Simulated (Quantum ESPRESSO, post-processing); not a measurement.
# Ta(100) under a row of overlayers, part 2 of 2

Wanted: work-function changes of Ta(100) along a row of adsorbates.

Quantum ESPRESSO 7.5; plane-wave DFT, PBE, GBRV ultrasoft pseudopotentials.

So far. Step 10 (Ground state, P overlayer): The covered face stands at 6.11 eV against 3.75 eV when clean. Step 10 (Ground state, P overlayer): Inside the slab this potential holds the local part of the pseudopotentials, which can be repulsive at the nuclei; only its value in the vacuum has a meaning of its own.

**11. Projections on atomic orbitals, P overlayer**

Input file P.pdos.in:

```
&projwfc
  prefix = 'P.esm'
  outdir = './out'
  filpdos = 'P.pdos'
  Emin = -13.056
  Emax = -1.056
  DeltaE = 0.1
  ngauss = 0
  degauss = 0.01
/
```

Command:

```bash
OMP_NUM_THREADS=1 mpirun -n 4 projwfc.x -in P.pdos.in > P.pdos.out
```

The job ended after 1.8 s (4 MPI ranks of Arm Neoverse V1, shared host; peak memory 0.17 GiB; 7 s of CPU time).

Projected DOS an atom over height of the atomic layer and energy from the Fermi level. Columns are the atomic layers from the bottom up.

Values in states/eV, 22 rows by 6 columns, each cell a mean:
```
2.11 0.58 0.54 0.49 0.73 0.41
2.62 0.72 0.57 0.56 0.84 0.32
1.97 1.12 1.07 1.42 1.59 1.00
1.35 0.89 1.15 1.55 1.25 1.34
1.54 0.97 1.38 1.45 1.28 1.10
1.63 1.68 2.15 1.57 1.73 1.15
1.53 1.52 1.11 1.15 1.39 1.33
0.92 0.89 0.40 0.48 0.69 0.61
0.75 0.85 0.75 1.20 1.37 0.94
0.86 1.23 0.99 1.30 1.25 0.61
0.82 1.02 0.83 0.66 0.48 0.10
0.65 0.93 0.90 0.77 0.41 0.08
0.45 0.66 0.67 0.56 0.31 0.05
0.18 0.27 0.29 0.23 0.13 0.02
0.24 0.35 0.35 0.29 0.17 0.02
0.12 0.16 0.16 0.14 0.10 0.02
0.12 0.15 0.15 0.13 0.09 0.01
0.09 0.15 0.16 0.11 0.05 0.01
0.03 0.04 0.05 0.03 0.02 0.00
0.07 0.10 0.11 0.08 0.04 0.00
0.02 0.03 0.03 0.02 0.02 0.01
0.00 0.00 0.00 0.00 0.07 0.36
```
Columns: height of the atomic layer (Å) from -4.52 to 4.52 (not evenly spaced); rows upwards: energy from the Fermi level (eV) from -8.00 to 1.10.

The atomic orbitals miss 0.1 % of the occupied states; for empty states the projections can miss much more.

**12. Relaxing the ions, As overlayer**

System of this step: Ta(100), 5 layers, one monolayer of As on top sites. The cell holds 6 atoms: 5 Ta and 1 As. Cell: a = 3.310 Å, b = 3.310 Å, c = 25.620 Å, α = 90.0°, β = 90.0°, γ = 90.0°. It derives from Ta. Vacuum lies along c.

Input file As.relax.in:

```
&control
  prefix = 'As.relax'
  outdir = './out'
  pseudo_dir = './pseudo'
  nstep = 40
  forc_conv_thr = 0.001
  calculation = 'relax'
/
&system
  ibrav = 0
  nat = 6
  ntyp = 2
  ecutwfc = 40
  ecutrho = 200
  occupations = 'smearing'
  smearing = 'mv'
  degauss = 0.02
/
&electrons
  conv_thr = 1e-07
  mixing_beta = 0.4
  electron_maxstep = 120
  mixing_mode = 'local-TF'
/
&ions
/
ATOMIC_SPECIES
  Ta  180.9479  ta_pbe_v1.uspp.F.UPF
  As  74.9216  as_pbe_v1.uspp.F.UPF
CELL_PARAMETERS angstrom
  3.31000000000000 0.00000000000000 0.00000000000000
  0.00000000000000 3.31000000000000 0.00000000000000
  0.00000000000000 0.00000000000000 25.62000000000000
ATOMIC_POSITIONS crystal
  Ta  0.000000000000 0.000000000000 0.323965651835 0 0 0
  Ta  0.500000000000 0.500000000000 0.388563622170 0 0 0
  Ta  0.000000000000 0.000000000000 0.453161592506 0 0 0
  Ta  0.500000000000 0.500000000000 0.517759562842
  Ta  0.000000000000 0.000000000000 0.582357533177
  As  0.000000000000 0.000000000000 0.695160031226
K_POINTS automatic
  8 8 1 0 0 0
```

Command:

```bash
OMP_NUM_THREADS=1 mpirun -n 4 pw.x -nk 4 -in As.relax.in > As.relax.out
```

Run time: 10 min. Hardware: 4 MPI ranks; peak memory 1.1 GiB; 40 min of CPU time.

Step by step:

| step | energy less that of the first step (eV) | largest force (eV/Å) |
| --- | --- | --- |
| 1 | 0.0000 | 1.4182 |
| 2 | -0.0645 | 1.3620 |
| 3 | -0.1296 | 1.2696 |
| 4 | -0.2124 | 1.0519 |
| 5 | -0.2883 | 0.4807 |
| 6 | -0.2962 | 0.4487 |
| 7 | -0.2996 | 0.2670 |
| 8 | -0.3031 | 0.2027 |
| 9 | -0.3070 | 0.2238 |
| 10 | -0.3122 | 0.2156 |
| 11 | -0.3178 | 0.2784 |
| 12 | -0.3219 | 0.3029 |
| 13 | -0.3248 | 0.2319 |
| 14 | -0.3269 | 0.0796 |
| 15 | -0.3273 | 0.0220 |

The atoms that moved most (Å):

| atom | dx | dy | dz | length |
| --- | --- | --- | --- | --- |
| As6 | 0.000 | 0.000 | -0.359 | 0.359 |
| Ta4 | 0.000 | 0.000 | 0.019 | 0.019 |
| Ta5 | 0.000 | 0.000 | -0.010 | 0.010 |

Final coordinates:

```cif
data_structure
_symmetry_space_group_name_H-M 'P 1'
_symmetry_Int_Tables_number 1
_cell_length_a 3.3100
_cell_length_b 3.3100
_cell_length_c 25.6200
_cell_angle_alpha 90.000
_cell_angle_beta 90.000
_cell_angle_gamma 90.000
_cell_volume 280.70
loop_
_atom_site_label
_atom_site_type_symbol
_atom_site_fract_x
_atom_site_fract_y
_atom_site_fract_z
_atom_site_occupancy
Ta1 Ta 0.00000 0.00000 0.32397 1
Ta2 Ta 0.50000 0.50000 0.38856 1
Ta3 Ta 0.00000 0.00000 0.45316 1
Ta4 Ta 0.50000 0.50000 0.51851 1
Ta5 Ta 0.00000 0.00000 0.58195 1
As6 As 0.00000 0.00000 0.68113 1
```

The relaxation lowers the energy by 55 meV an atom. On the free atoms the largest force ends at 0.022 eV/Å.

Read from the output:

* free energy: -10196.1860 eV
* Fermi energy: 3.795 eV

**13. Self-consistent run, As overlayer**

Input file As.esm.in:

```
&control
  prefix = 'As.esm'
  outdir = './out'
  pseudo_dir = './pseudo'
  calculation = 'scf'
  tprnfor = .true.
/
&system
  ibrav = 0
  nat = 6
  ntyp = 2
  ecutwfc = 40
  ecutrho = 200
  occupations = 'smearing'
  smearing = 'mv'
  degauss = 0.02
  assume_isolated = 'esm'
  esm_bc = 'bc1'
/
&electrons
  conv_thr = 1e-07
  mixing_beta = 0.4
  electron_maxstep = 120
  mixing_mode = 'local-TF'
/
ATOMIC_SPECIES
  Ta  180.9479  ta_pbe_v1.uspp.F.UPF
  As  74.9216  as_pbe_v1.uspp.F.UPF
CELL_PARAMETERS angstrom
  3.31000000000000 0.00000000000000 0.00000000000000
  0.00000000000000 3.31000000000000 0.00000000000000
  0.00000000000000 0.00000000000000 25.62000000000000
ATOMIC_POSITIONS crystal
  Ta  0.000000000000 0.000000000000 -0.178583059250
  Ta  0.500000000000 0.500000000000 -0.113985088850
  Ta  0.000000000000 0.000000000000 -0.049387118550
  Ta  0.500000000000 0.500000000000 0.015957671650
  Ta  0.000000000000 0.000000000000 0.079398997550
  As  0.000000000000 0.000000000000 0.178583059250
K_POINTS automatic
  8 8 1 0 0 0
```

Command:

```bash
OMP_NUM_THREADS=1 mpirun -n 4 pw.x -nk 4 -in As.esm.in > As.esm.out
```

The job ended after 2.4 min (4 MPI ranks; peak memory 0.99 GiB; 9.6 min of CPU time).

Numbers from this step:

```
free energy                                                    : -10196.1799 eV
Fermi energy                                                   : -4.843 eV
vacuum line at the lower end of the cell, over the Fermi level : 3.999 eV
vacuum line at the upper end of the cell, over the Fermi level : 5.688 eV
```

Electrostatic potential energy of an electron; zero at the Fermi level. The potential energy, planar mean by z:

| z (Å) | potential energy, planar mean (eV) |
| --- | --- |
| -12 | 4.00 |
| -11 | 4.00 |
| -10 | 4.00 |
| -9 | 4.00 |
| -8 | 3.97 |
| -7 | 3.73 |
| -6 | 1.93 |
| -5 | -4.99 |
| -4 | -6.06 |
| -3 | -4.93 |
| -2 | -6.10 |
| -1 | -5.06 |
| 0 | -5.28 |
| 1 | -5.93 |
| 2 | -5.18 |
| 3 | -0.0137 |
| 4 | 1.44 |
| 5 | 8.77 |
| 6 | 4.86 |
| 7 | 5.64 |
| 8 | 5.68 |
| 9 | 5.69 |
| 10 | 5.69 |
| 11 | 5.69 |
| 12 | 5.69 |

The covered face stands at 5.69 eV against 3.75 eV when clean.

Inside the slab this potential holds the local part of the pseudopotentials, which can be repulsive at the nuclei; only its value in the vacuum has a meaning of its own.

**14. Projected density of states, As overlayer**

Input file As.pdos.in:

```
&projwfc
  prefix = 'As.esm'
  outdir = './out'
  filpdos = 'As.pdos'
  Emin = -12.843
  Emax = -0.843
  DeltaE = 0.1
  ngauss = 0
  degauss = 0.01
/
```

Command:

```bash
OMP_NUM_THREADS=1 mpirun -n 4 projwfc.x -in As.pdos.in > As.pdos.out
```

The job ended after 1.8 s (4 MPI ranks; peak memory 0.17 GiB; 7.2 s of CPU time).

This step gave:

```
spilling of the projection : 9.00e-4
```

Projected DOS an atom over height of the atomic layer and energy from the Fermi level. Columns are the atomic layers from the bottom up.

Ten even steps from '0' (0.00 states/eV) to '9' (2.81 states/eV), each cell a mean:
```
621131
922231
534554
434433
535554
567553
553454
221122
232443
343442
232220
233210
122110
000000
011100
000000
000000
000000
000000
000000
000000
000000
```
Columns: height of the atomic layer (Å) from -4.58 to 4.58 (not evenly spaced); rows upwards: energy from the Fermi level (eV) from -8.00 to 1.00.

The atomic orbitals miss 0.1 % of the occupied states; for empty states the projections can miss much more.

**15. Relaxing the ions, Sb overlayer**

System of this step: Ta(100), 5 layers, one monolayer of Sb on top sites. The cell holds 6 atoms: 5 Ta and 1 Sb. Its edges and angles: a = 3.310 Å, b = 3.310 Å, c = 25.620 Å, α = 90.0°, β = 90.0°, γ = 90.0°. It derives from Ta. Vacuum lies along c.

Input file Sb.relax.in:

```
&control
  prefix = 'Sb.relax'
  outdir = './out'
  pseudo_dir = './pseudo'
  nstep = 40
  forc_conv_thr = 0.001
  calculation = 'relax'
/
&system
  ibrav = 0
  nat = 6
  ntyp = 2
  ecutwfc = 40
  ecutrho = 200
  occupations = 'smearing'
  smearing = 'mv'
  degauss = 0.02
/
&electrons
  conv_thr = 1e-07
  mixing_beta = 0.4
  electron_maxstep = 120
  mixing_mode = 'local-TF'
/
&ions
/
ATOMIC_SPECIES
  Ta  180.9479  ta_pbe_v1.uspp.F.UPF
  Sb  121.7600  sb_pbe_v1.4.uspp.F.UPF
CELL_PARAMETERS angstrom
  3.31000000000000 0.00000000000000 0.00000000000000
  0.00000000000000 3.31000000000000 0.00000000000000
  0.00000000000000 0.00000000000000 25.62000000000000
ATOMIC_POSITIONS crystal
  Ta  0.000000000000 0.000000000000 0.323965651835 0 0 0
  Ta  0.500000000000 0.500000000000 0.388563622170 0 0 0
  Ta  0.000000000000 0.000000000000 0.453161592506 0 0 0
  Ta  0.500000000000 0.500000000000 0.517759562842
  Ta  0.000000000000 0.000000000000 0.582357533177
  Sb  0.000000000000 0.000000000000 0.702966432475
K_POINTS automatic
  8 8 1 0 0 0
```

Command:

```bash
OMP_NUM_THREADS=1 mpirun -n 4 pw.x -nk 4 -in Sb.relax.in > Sb.relax.out
```

Run time: 13 min. Hardware: 4 MPI ranks; peak memory 1.1 GiB.

Step by step:

| step | energy less that of the first step (eV) | largest force (eV/Å) |
| --- | --- | --- |
| 1 | 0.0000 | 0.8607 |
| 2 | -0.0266 | 0.8153 |
| 3 | -0.0505 | 0.7543 |
| 4 | -0.0791 | 0.6608 |
| 5 | -0.1090 | 0.4962 |
| 6 | -0.1280 | 0.2810 |
| 7 | -0.1303 | 0.2685 |
| 8 | -0.1339 | 0.2220 |
| 9 | -0.1393 | 0.2246 |
| 10 | -0.1459 | 0.2595 |
| 11 | -0.1518 | 0.2675 |
| 12 | -0.1542 | 0.2155 |
| 13 | -0.1562 | 0.1368 |
| 14 | -0.1571 | 0.0453 |
| 15 | -0.1572 | 0.0041 |

The atoms that moved most (Å):

| atom | dx | dy | dz | length |
| --- | --- | --- | --- | --- |
| Sb6 | 0.000 | 0.000 | -0.317 | 0.317 |
| Ta5 | 0.000 | 0.000 | -0.066 | 0.066 |
| Ta4 | 0.000 | 0.000 | 0.024 | 0.024 |

The relaxed structure:

```xyz
6
Lattice="3.3100 0.0000 0.0000 0.0000 3.3100 0.0000 0.0000 0.0000 25.6200" Properties=species:S:1:pos:R:3
Ta    0.0000    0.0000    8.3000
Ta    1.6550    1.6550    9.9550
Ta    0.0000    0.0000   11.6100
Ta    1.6550    1.6550   13.2891
Ta    0.0000    0.0000   14.8542
Sb    0.0000    0.0000   17.6929
```

The relaxation lowers the energy by 26 meV an atom. On the free atoms the largest force ends at 0.004 eV/Å.

Numbers from this step:

```
free energy  : -12165.0046 eV
Fermi energy : 4.687 eV
```

**16. Self-consistent run, Sb overlayer, with startingpot = atomic**

Input file Sb.esm.try.in:

```
&control
  prefix = 'Sb.esm'
  outdir = './out'
  pseudo_dir = './pseudo'
  calculation = 'scf'
  tprnfor = .true.
/
&system
  ibrav = 0
  nat = 6
  ntyp = 2
  ecutwfc = 40
  ecutrho = 200
  occupations = 'smearing'
  smearing = 'mv'
  degauss = 0.02
  assume_isolated = 'esm'
  esm_bc = 'bc1'
/
&electrons
  conv_thr = 1e-07
  mixing_beta = 0.4
  electron_maxstep = 120
  mixing_mode = 'local-TF'
/
ATOMIC_SPECIES
  Ta  180.9479  ta_pbe_v1.uspp.F.UPF
  Sb  121.7600  sb_pbe_v1.4.uspp.F.UPF
CELL_PARAMETERS angstrom
  3.31000000000000 0.00000000000000 0.00000000000000
  0.00000000000000 3.31000000000000 0.00000000000000
  0.00000000000000 0.00000000000000 25.62000000000000
ATOMIC_POSITIONS crystal
  Ta  0.000000000000 0.000000000000 -0.183311893250
  Ta  0.500000000000 0.500000000000 -0.118713922850
  Ta  0.000000000000 0.000000000000 -0.054115952550
  Ta  0.500000000000 0.500000000000 0.011423709650
  Ta  0.000000000000 0.000000000000 0.072510288850
  Sb  0.000000000000 0.000000000000 0.183311893250
K_POINTS automatic
  8 8 1 0 0 0
```

Command:

```bash
OMP_NUM_THREADS=1 mpirun -n 4 pw.x -nk 4 -in Sb.esm.try.in > Sb.esm.try.out
```

It took 17 min on 4 MPI ranks; peak memory 0.99 GiB.

The run ended without convergence. The estimated SCF accuracy went from 3.89e+03 Ry in the first cycle kept to 6.04e-05 Ry at best and 6.04e-05 Ry in the last.

From atomic densities this run did not converge under open boundaries; a start from the density of a periodic run is one way round.

**17. Self-consistent run, Sb overlayer**

A plain periodic run, loosely converged, makes a sound starting density. Its levels are not used.

Sb.esm.pre.in is the input of step 16 with these lines changed:

```diff
@@ -1,3 +1,3 @@
 &control
-  prefix = 'Sb.esm'
+  prefix = 'Sb.esm.pre'
   outdir = './out'
@@ -16,7 +16,5 @@
   degauss = 0.02
-  assume_isolated = 'esm'
-  esm_bc = 'bc1'
 /
 &electrons
-  conv_thr = 1e-07
+  conv_thr = 1e-05
   mixing_beta = 0.4
```

Command:

```bash
OMP_NUM_THREADS=1 mpirun -n 4 pw.x -nk 4 -in Sb.esm.pre.in > Sb.esm.pre.out
```

The job ended after 88 s (4 MPI ranks; peak memory 0.99 GiB; 5.8 min of CPU time).

Read from the output:

- free energy: -12165.0045 eV
- Fermi energy: 4.683 eV

**18. Ground state, Sb overlayer**

The run with open boundaries is repeated, now from the density of the periodic run.

Sb.esm.in is the input of step 17 with these lines changed:

```diff
@@ -1,3 +1,3 @@
 &control
-  prefix = 'Sb.esm.pre'
+  prefix = 'Sb.esm'
   outdir = './out'
@@ -16,5 +16,7 @@
   degauss = 0.02
+  assume_isolated = 'esm'
+  esm_bc = 'bc1'
 /
 &electrons
-  conv_thr = 1e-05
+  conv_thr = 1e-07
   mixing_beta = 0.4
@@ -22,2 +24,3 @@
   mixing_mode = 'local-TF'
+  startingpot = 'file'
 /
```

Command:

```bash
cp -r out/Sb.esm.pre.save out/Sb.esm.save
OMP_NUM_THREADS=1 mpirun -n 4 pw.x -nk 4 -in Sb.esm.in > Sb.esm.out
```

It took 1.9 min on 4 MPI ranks; peak memory 1 GiB; 7.8 min of CPU time.

Numbers from this step:

```
free energy                                                    : -12165.0025 eV
Fermi energy                                                   : -4.455 eV
vacuum line at the lower end of the cell, over the Fermi level : 3.992 eV
vacuum line at the upper end of the cell, over the Fermi level : 4.919 eV
```

The potential energy, planar mean oscillates, so the rows of the table below give means over windows of 1 Å about each position, cut where the curve ends. Its maxima inside the range that stand out by 2 % of the span (Å: eV): -3.1: -4.90, -1.4: -4.86, 0.2: -4.77, 3.3: 2.33. Its minima: -4.0: -6.17, -2.3: -6.16, -0.6: -5.87, 1.1: -6.91, 4.7: -14.2.

Electrostatic potential energy of an electron; zero at the Fermi level. Potential energy, planar mean against z; means over each step:

| z (Å) | potential energy, planar mean (eV) |
| --- | --- |
| -12 | 3.99 |
| -11 | 3.99 |
| -10 | 3.99 |
| -9 | 3.99 |
| -8 | 3.94 |
| -7 | 3.58 |
| -6 | 0.904 |
| -5 | -4.79 |
| -4 | -5.89 |
| -3 | -5.20 |
| -2 | -5.71 |
| -1 | -5.32 |
| 0 | -5.17 |
| 1 | -6.28 |
| 2 | -5.08 |
| 3 | 0.386 |
| 4 | -4.79 |
| 5 | -10.3 |
| 6 | 2.44 |
| 7 | 4.75 |
| 8 | 4.91 |
| 9 | 4.92 |
| 10 | 4.92 |
| 11 | 4.92 |
| 12 | 4.92 |

The covered face stands at 4.92 eV against 3.75 eV when clean.

Inside the slab this potential holds the local part of the pseudopotentials, which can be repulsive at the nuclei; only its value in the vacuum has a meaning of its own.

**19. Projected density of states, Sb overlayer**

Input file Sb.pdos.in:

```
&projwfc
  prefix = 'Sb.esm'
  outdir = './out'
  filpdos = 'Sb.pdos'
  Emin = -12.456
  Emax = -0.455
  DeltaE = 0.1
  ngauss = 0
  degauss = 0.01
/
```

Command:

```bash
OMP_NUM_THREADS=1 mpirun -n 4 projwfc.x -in Sb.pdos.in > Sb.pdos.out
```

Wall time 1.9 s (4 MPI ranks); peak memory 0.17 GiB; 7.3 s of CPU time.

Read from the output:

| Property | Result |
| --- | --- |
| spilling of the projection | 0.001 |

Projected DOS an atom over height of the atomic layer and energy from the Fermi level. Columns are the atomic layers from the bottom up.

Ten even steps from '_' (0.00 states/eV) to '@' (2.54 states/eV), each cell a mean:
```
##......**..
@@::::::==..
%%==--==++--
++----====--
++--++++==--
**++##++**--
++**++****--
====::::====
..::..::::::
--++==++==--
----------..
::------::..
::--::::..__
__......____
__......____
____________
____________
____________
____________
__________..
__________..
__________..
```
Columns: height of the atomic layer (Å) from -4.70 to 4.70 (not evenly spaced); rows upwards: energy from the Fermi level (eV) from -8.00 to 1.20.

The atomic orbitals miss 0.1 % of the occupied states; for empty states the projections can miss much more.

**20. The series side by side**

Against the clean face, with Pauling's electronegativity for orientation:

| overlayer | electronegativity | height over the top plane (Å) | change of work function (eV) |
| --- | --- | --- | --- |
| N | 3.04 | 1.76 | +4.70 |
| P | 2.19 | 2.40 | +2.36 |
| As | 2.18 | 2.54 | +1.94 |
| Sb | 2.05 | 2.84 | +1.17 |

All levels:

| level | covered face (eV) | bare face (eV) | CPU time (s) |
| --- | --- | --- | --- |
| clean | 3.749 | 3.982 | 562.7 |
| N | 8.45 | 3.997 | 630.5 |
| P | 6.105 | 4.006 | 554.1 |
| As | 5.688 | 3.999 | 574.7 |
| Sb | 4.919 | 3.992 | 465.4 |

**21. A check by hand**

Under N the faces differ by +4.45 eV. By the Helmholtz relation p = −Δφ A/180.95 = -0.2696 e Å a cell, or -1.30 D.

**22. Outcome**

| Item | Value |
| --- | --- |
| work function of the clean face | 3.75 eV |
| change under N | +4.70 eV |
| change under P | +2.36 eV |
| change under As | +1.94 eV |
| change under Sb | +1.17 eV |

**Reading.** On a clean face of 3.75 eV the changes run from +1.17 eV (Sb) to +4.70 eV (N) (PBE, GBRV ultrasoft). The changes follow electronegativity: the more electronegative the overlayer, the higher the work function. The bare face moves by 0.02 eV over the row; it should not move at all, so the changes above are uncertain by about as much. Full 1×1 monolayers on one site are model structures; at this coverage neighbours depolarise each other, and real layers may take other sites or reconstruct. The upper layers were relaxed under PBE at the tabulated lattice constant. Spin-orbit coupling is left out; depending on the atoms that carry the levels of interest, it can split and shift them by tenths of an eV to an eV or more.

Calculation against experiment:

```
                             quantity  measured  PBE, GBRV ultrasoft, clean
work function (clean (100) face) (eV)       4.1             3.75 (-0.35 eV)
```

Measured values from arxiv:1902.07811 (2019).

Verdict: The work function is off by -0.35 eV: a clear miss. The grades are ours: good and fair within 3 and 7 % for the work function. Other measurements of the same face can differ from the value quoted by 0.1 to 0.2 eV.

[Logs are printed without paths, hosts, clocks, repeated set-up lines and the standing remarks that a program may print on its own settings, such as how far it seeks lower states.]

[Hosts, paths, dates, database ids (printed as entryN), source tags and the programs' standing remarks are cut or masked in the printed files.]

[Maps of the electrostatic potential energy from the unnamed code leave out the sawtooth potential of an applied field or a dipole correction, so their vacuum need not be flat; planar profiles and work functions include it.]
